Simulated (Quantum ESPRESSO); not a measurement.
# BaO (Fm-3m): potentials for phonons

Wanted: the same phonon run on BaO (Fm-3m) at several levels.

Calculated with Quantum ESPRESSO 7.5; DFT LDA, scalar-relativistic, plane waves, PseudoDojo norm-conserving pseudopotentials.

The database entry behind the starting cell differs from later determinations by our own check (about 0.7 % short), so it need not match the best structure at ambient conditions.

## 1. The structure

Symmetry: Fm-3m, No. 225, cubic system. The conventional cell has a = 5.500 Å, b = 5.500 Å, c = 5.500 Å, α = 90.00°, β = 90.00°, γ = 90.00°. Ba has 6 O at 2.75 Å nearest. O has 6 Ba at 2.75 Å nearest. Farther neighbours and most contacts between anions are not listed.

As a file:

```
CELL_PARAMETERS angstrom
-2.75000 0.00000 2.75000
0.00000 2.75000 2.75000
-2.75000 2.75000 0.00000
ATOMIC_POSITIONS crystal
Ba 0.00000 0.00000 0.00000
O 0.50000 0.50000 0.50000
```

## 2. A first look

A cheap run with smearing and empty bands tells whether the crystal has a gap, which decides between fixed occupations and smearing later on.

probe.in reads:

```
&control
   calculation = 'scf'
   prefix = 'x'
   outdir = './tmp'
   pseudo_dir = './pseudo'
   tprnfor = .true.
   tstress = .true.
   verbosity = 'high'
/
&system
   ibrav = 2
   celldm(1) = 10.39349369
   nat = 2
   ntyp = 2
   ecutwfc = 84.0
   occupations = 'smearing'
   smearing = 'gaussian'
   degauss = 0.01
/
&electrons
   conv_thr = 1.0d-07
   mixing_beta = 0.7
   electron_maxstep = 100
/
ATOMIC_SPECIES
 Ba    137.3270  Ba.upf
 O      15.9990  O.upf
ATOMIC_POSITIONS crystal
 Ba     0.000000000   0.000000000   0.000000000
 O      0.500000000   0.500000000   0.500000000
K_POINTS automatic
 6 6 6 0 0 0
```

Run with:

```sh
$ OMP_NUM_THREADS=1 mpirun -n 4 pw.x -nk 4 -in probe.in > probe.out
```

The program printed:

```text
[banners, grids, parts of the stress and lines that vanish by symmetry left out]
Program PWSCF v.7.5
     bravais-lattice index     =            2
     lattice parameter (alat)  =      10.3935  a.u.
[...]
kinetic-energy cutoff     =      84.0000  Ry
     charge density cutoff     =     336.0000  Ry
     scf convergence threshold =      1.0E-07
[...]
Exchange-correlation= SLA  PW   NOGX NOGC
                           (   1   4   0   0   0   0   0)
[...]
48 Sym. Ops., with inversion, found
[...]
(     0          1          0      )
                  (     0          0          1      )
[...]
(  0.0000000  1.0000000  0.0000000 )
                  (  0.0000000  0.0000000  1.0000000 )
[...]
(     1          0         -1      )
                  (     0          0         -1      )
[...]
(  0.0000000 -1.0000000  0.0000000 )
[...]
(     0          1         -1      )
                  (     0          1          0      )
[...]
( -1.0000000  0.0000000  0.0000000 )
                  (  0.0000000  1.0000000  0.0000000 )
[...]
number of k points=    16  Gaussian smearing, width (Ry)=  0.0100
[...]
End of self-consistent calculation
[...]
the Fermi energy is     9.4584 ev
!    total energy              =     -89.57492054 Ry
[...]
convergence has been achieved in  10 iterations
[...]
atom    1 type  1   force =     0.00000000    0.00000000   -0.00000000
     atom    2 type  2   force =     0.00000000   -0.00000000    0.00000000
[...]
Total force =     0.000000     Total SCF correction =     0.000000
[...]
total   stress  (Ry/bohr**3)                   (kbar)     P=      -21.34
[...]
XML data file, charge density, pseudopotentials, collected wavefunctions

   JOB DONE.
```

Wall time 4.3 s (4 MPI ranks of Arm Neoverse V1, shared host).

This step gave:

* volume per atom: 20.80 Å³
* pressure: -2.134 GPa
* gap on the k-mesh: 1.800 eV

A gap of 1.8 eV opens on this mesh, so the crystal is taken as an insulator; the start stands at -2.1 GPa.

## 3. Relaxing the cell and atoms

The harmonic expansion starts where the forces on the atoms vanish, and stress shifts the frequencies, so cell and atoms are relaxed with tight thresholds.

relax.in reads:

```
&control
   calculation = 'vc-relax'
   prefix = 'x'
   outdir = './tmp'
   pseudo_dir = './pseudo'
   tprnfor = .true.
   tstress = .true.
   forc_conv_thr = 2.0d-05
   etot_conv_thr = 1.0d-07
   nstep = 40
/
&system
   ibrav = 2
   celldm(1) = 10.39349369
   nat = 2
   ntyp = 2
   ecutwfc = 84.0
   occupations = 'fixed'
   nbnd = 10
/
&electrons
   conv_thr = 1.0d-11
   mixing_beta = 0.7
   electron_maxstep = 100
/
&ions
/
&cell
   press_conv_thr = 0.2
/
ATOMIC_SPECIES
 Ba    137.3270  Ba.upf
 O      15.9990  O.upf
ATOMIC_POSITIONS crystal
 Ba     0.000000000   0.000000000   0.000000000
 O      0.500000000   0.500000000   0.500000000
K_POINTS automatic
 10 10 10 0 0 0
```

Run with:

```sh
$ OMP_NUM_THREADS=1 mpirun -n 4 pw.x -nk 4 -in relax.in > relax.out
```

The program printed:

```text
[banners, grids, parts of the stress and lines that vanish by symmetry left out]
[banner, memory and clock lines left out]
Program PWSCF v.7.5

[...]
kinetic-energy cutoff     =      84.0000  Ry
     charge density cutoff     =     336.0000  Ry
     scf convergence threshold =      1.0E-11
[...]
energy convergence thresh.=      1.0E-07
     force convergence thresh. =      2.0E-05
     press convergence thresh. =      2.0E-01
     Exchange-correlation= SLA  PW   NOGX NOGC
                           (   1   4   0   0   0   0   0)
[...]
48 Sym. Ops., with inversion, found
[...]
number of k points=    47
[...]
End of self-consistent calculation
[...]
highest occupied, lowest unoccupied level (ev):     8.5706   10.3717
!    total energy              =     -89.57492924 Ry
[...]
convergence has been achieved in  15 iterations
[...]
atom    1 type  1   force =    -0.00000000   -0.00000000   -0.00000000
     atom    2 type  2   force =     0.00000000    0.00000000    0.00000000
     Total force =     0.000000     Total SCF correction =     0.000000
[...]
total   stress  (Ry/bohr**3)                   (kbar)     P=      -21.21
[...]
number of bfgs steps    =   0
[...]
CELL_PARAMETERS (alat= 10.39349369)
[...]
ATOMIC_POSITIONS (crystal)
Ba               0.0000000000       -0.0000000000        0.0000000000
O                0.5000000000        0.5000000000        0.5000000000
[...]
New effective cutoffs (rho, wfc):  337.19   84.61
[...]
End of self-consistent calculation
[...]
highest occupied, lowest unoccupied level (ev):     8.7269   10.4864
!    total energy              =     -89.57527973 Ry
[...]
convergence has been achieved in   7 iterations
[...]
atom    1 type  1   force =     0.00000000    0.00000000   -0.00000000
     atom    2 type  2   force =     0.00000000   -0.00000000   -0.00000000
     Total force =     0.000000     Total SCF correction =     0.000000
[...]
total   stress  (Ry/bohr**3)                   (kbar)     P=      -12.81
[...]
number of bfgs steps    =   1
[...]
CELL_PARAMETERS (alat= 10.39349369)
[...]
ATOMIC_POSITIONS (crystal)
Ba              -0.0000000000        0.0000000000        0.0000000000
O                0.5000000000        0.5000000000        0.5000000000
[...]
New effective cutoffs (rho, wfc):  340.87   85.53
[...]
End of self-consistent calculation
[...]
highest occupied, lowest unoccupied level (ev):     8.9663   10.6606
!    total energy              =     -89.57546809 Ry
[...]
convergence has been achieved in   8 iterations
[...]
atom    1 type  1   force =     0.00000000    0.00000000    0.00000000
     atom    2 type  2   force =    -0.00000000   -0.00000000    0.00000000
     Total force =     0.000000     Total SCF correction =     0.000000
[...]
total   stress  (Ry/bohr**3)                   (kbar)     P=        0.65
[...]
number of bfgs steps    =   2
[...]
CELL_PARAMETERS (alat= 10.39349369)
[...]
ATOMIC_POSITIONS (crystal)
[...]
New effective cutoffs (rho, wfc):  340.69   85.48
[...]
End of self-consistent calculation
[...]
highest occupied, lowest unoccupied level (ev):     8.9547   10.6522
!    total energy              =     -89.57546856 Ry
[...]
convergence has been achieved in   7 iterations
[...]
atom    1 type  1   force =     0.00000000    0.00000000    0.00000000
     atom    2 type  2   force =    -0.00000000   -0.00000000   -0.00000000
     Total force =     0.000000     Total SCF correction =     0.000000
[...]
total   stress  (Ry/bohr**3)                   (kbar)     P=       -0.02
[...]
number of bfgs steps    =   3
[...]
small trust_radius: resetting bfgs history
[...]
CELL_PARAMETERS (alat= 10.39349369)
[...]
ATOMIC_POSITIONS (crystal)
[...]
New effective cutoffs (rho, wfc):  340.69   85.48
[...]
End of self-consistent calculation
[...]
highest occupied, lowest unoccupied level (ev):     8.9548   10.6523
!    total energy              =     -89.57546856 Ry
[...]
convergence has been achieved in   3 iterations
[...]
atom    1 type  1   force =     0.00000000    0.00000000    0.00000000
     atom    2 type  2   force =    -0.00000000   -0.00000000   -0.00000000
     Total force =     0.000000     Total SCF correction =     0.000000
[...]
total   stress  (Ry/bohr**3)                   (kbar)     P=       -0.01
[...]
bfgs converged in   5 scf cycles and   4 bfgs steps
[...]
End of BFGS Geometry Optimization
     Final enthalpy           =     -89.5754685556 Ry
     File ./tmp/x.bfgs deleted, as requested
[...]
CELL_PARAMETERS (alat= 10.39349369)
[...]
ATOMIC_POSITIONS (crystal)
Ba              -0.0000000000        0.0000000000       -0.0000000000
O                0.5000000000        0.5000000000        0.5000000000
[...]
Final scf calculation at the relaxed structure.
[...]
kinetic-energy cutoff     =      84.0000  Ry
     charge density cutoff     =     336.0000  Ry
     scf convergence threshold =      1.0E-13
[...]
press convergence thresh. =      2.0E-01
     Exchange-correlation= SLA  PW   NOGX NOGC
                           (   1   4   0   0   0   0   0)
[...]
48 Sym. Ops., with inversion, found
[...]
number of k points=    47
[...]
c_bands:  1 eigenvalues not converged
     c_bands:  1 eigenvalues not converged
     c_bands:  1 eigenvalues not converged
[...]
End of self-consistent calculation
[...]
highest occupied, lowest unoccupied level (ev):     8.9548   10.6523
!    total energy              =     -89.57546164 Ry
[...]
convergence has been achieved in  16 iterations
[...]
atom    1 type  1   force =    -0.00000000   -0.00000000   -0.00000000
     atom    2 type  2   force =     0.00000000    0.00000000   -0.00000000
     Total force =     0.000000     Total SCF correction =     0.000000
[...]
total   stress  (Ry/bohr**3)                   (kbar)     P=       -0.09
[...]
XML data file, charge density, pseudopotentials, collected wavefunctions
```

The job ended after 54 s (4 MPI ranks).

Relaxation path:

```csv
step,energy less that of the first step (eV),largest force (eV/Å),pressure (GPa),volume (Å³)
1,0.0000,0.0000,-2.12,41.59
2,-0.0048,0.0000,-1.28,41.15
3,-0.0073,0.0000,0.07,40.48
4,-0.0073,0.0000,0.00,40.51
5,-0.0073,0.0000,0.00,40.51
6,-0.0072,0.0000,-0.01,40.51
```

```
conventional cell, symmetrised  before  after  change
                         a (Å)   5.500  5.452  -0.9 %
                         b (Å)   5.500  5.452  -0.9 %
                         c (Å)   5.500  5.452  -0.9 %
              volume (Å³/atom)   20.80  20.26  -2.6 %
```

The relaxed structure:

```
CELL_PARAMETERS angstrom
-2.72596 0.00000 2.72596
0.00000 2.72596 2.72596
-2.72596 2.72596 0.00000
ATOMIC_POSITIONS crystal
Ba 0.00000 0.00000 0.00000
O 0.50000 0.50000 0.50000
```

The last row of the table of steps is pw.x's closing run on a basis chosen anew for the final cell, so its energy can jump.

Numbers from this step:

```yaml
volume_per_atom: 20.26 Å³
pressure: -0.009 GPa
gap_on_the_k_mesh: 1.697 eV
```

The volume changes by -2.6 % from the cell with which this run began.

## 4. Ground state

Perturbation theory inherits every error of the wavefunctions, so the threshold is set near the limit of the arithmetic. With a gap, occupations are fixed, which also allows the response to an electric field.

scf.in reads:

```
&control
   calculation = 'scf'
   prefix = 'x'
   outdir = './tmp'
   pseudo_dir = './pseudo'
   tprnfor = .true.
   tstress = .true.
/
&system
   ibrav = 2
   celldm(1) = 10.30262892
   nat = 2
   ntyp = 2
   ecutwfc = 84.0
   occupations = 'fixed'
   nbnd = 10
/
&electrons
   conv_thr = 1.0d-12
   mixing_beta = 0.7
   electron_maxstep = 100
/
ATOMIC_SPECIES
 Ba    137.3270  Ba.upf
 O      15.9990  O.upf
ATOMIC_POSITIONS crystal
 Ba     0.000000000   0.000000000   0.000000000
 O      0.500000000   0.500000000   0.500000000
K_POINTS automatic
 12 12 12 0 0 0
```

Run with:

```sh
$ OMP_NUM_THREADS=1 mpirun -n 4 pw.x -nk 4 -in scf.in > scf.out
```

The program printed:

```text
[banners, grids, parts of the stress and lines that vanish by symmetry left out]
[banner, memory and clock lines left out]
Program PWSCF v.7.5

[...]
kinetic-energy cutoff     =      84.0000  Ry
     charge density cutoff     =     336.0000  Ry
     scf convergence threshold =      1.0E-12
[...]
Exchange-correlation= SLA  PW   NOGX NOGC
                           (   1   4   0   0   0   0   0)
[...]
48 Sym. Ops., with inversion, found
[...]
number of k points=    72
[...]
End of self-consistent calculation
[...]
highest occupied, lowest unoccupied level (ev):     8.9548   10.6523
!    total energy              =     -89.57546165 Ry
[...]
convergence has been achieved in  18 iterations
[...]
atom    1 type  1   force =     0.00000000   -0.00000000    0.00000000
     atom    2 type  2   force =     0.00000000    0.00000000   -0.00000000
     Total force =     0.000000     Total SCF correction =     0.000000
[...]
total   stress  (Ry/bohr**3)                   (kbar)     P=       -0.09
[...]
XML data file, charge density, pseudopotentials, collected wavefunctions
```

It took 23 s on 4 MPI ranks; 91 s of CPU time.

The cell stands at -0.009 GPa, close enough for phonons.

(Part 1 of 3 ends here.)

[Host names and launcher messages were left out of these logs when they were recorded.]

[Logs are printed without paths, hosts, clocks, repeated set-up lines and the standing remarks that a program may print on its own settings, such as how far it seeks lower states.]

[Hosts, paths, dates, database ids (printed as entryN), source tags and the programs' standing remarks are cut or masked in the printed files.]
